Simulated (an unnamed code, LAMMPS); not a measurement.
## 41In2O3-59Ga2O3 (mol %) with crystalline order left by the classical run (85 atoms): a reference run and its variants

Density of this cell: 6.42 g/cm³. The cell holds 85 atoms: 14 In, 20 Ga and 51 O. Its edges and angles: a = 9.956 Å, b = 9.956 Å, c = 9.956 Å, α = 90.0°, β = 90.0°, γ = 90.0°. 85 atoms (14 Sc, 20 Fe, 51 O) placed at random at 4.09 g/cm³, melted at 5000 K for 10 ps at fixed volume with the Morse and Coulomb pair potential with partial charges (Pedone, Malavasi, Menziani, Cormack and Segre, J. Phys. Chem. B 110, 11780 (2006)). Quenched from 5000 K to 300 K at 10 K/ps and fixed volume, held 10 ps at zero pressure, then minimised at fixed cell. Then Sc was replaced by In, Fe was replaced by Ga and the cell scaled by 1.017 (the potential has no terms for the new elements, so the cell is a start for a DFT relaxation).

Geometry: as built.

Reference run: Kohn-Sham DFT, PBE, PAW (set soft_2), plane waves (unnamed code), cutoff 420 eV, Γ point, gaussian smearing of 0.05 eV.

| Quantity | Value |
| --- | --- |
| r.m.s. force component | 0.5522 eV/Å |
| pressure | 0.7282 GPa |
| gap (highest filled to lowest empty level) | 0.7985 eV |
| SCF cycles | 10 |
| time | 21 s on 4 threads of Intel Xeon Platinum 8259CL at 2.50GHz (Skylake/Cascade Lake), shared host |

Variants, in no order:
A. basis.xc_grid = 1, hamiltonian.pseudopotentials.kind = "nc" and scf.mixing.preconditioner = "kerker_dos"
B. r2SCAN+rVV10 (500 eV)
C. support functions low
D. k-mesh 2×2×2

Q: Order the variants from the smallest to the largest r.m.s. change of the forces.

C, A, D, B.

```csv
variant,"Δ force, r.m.s. (meV/Å)",share of r.m.s. force (%)
C. support functions low,1.25,0.227
"A. basis.xc_grid = 1, hamiltonian.pseudopotentials.kind = "nc" and scf.mixing.preconditioner = "kerker_dos"",8.08,1.46
D. k-mesh 2×2×2,15.9,2.88
B. r2SCAN+rVV10 (500 eV),77.2,14.0
```

[Logs are printed without paths, hosts, clocks, repeated set-up lines and the standing remarks that a program may print on its own settings, such as how far it seeks lower states.]

[Hosts, paths, dates, database ids (printed as entryN), source tags and the programs' standing remarks are cut or masked in the printed files.]
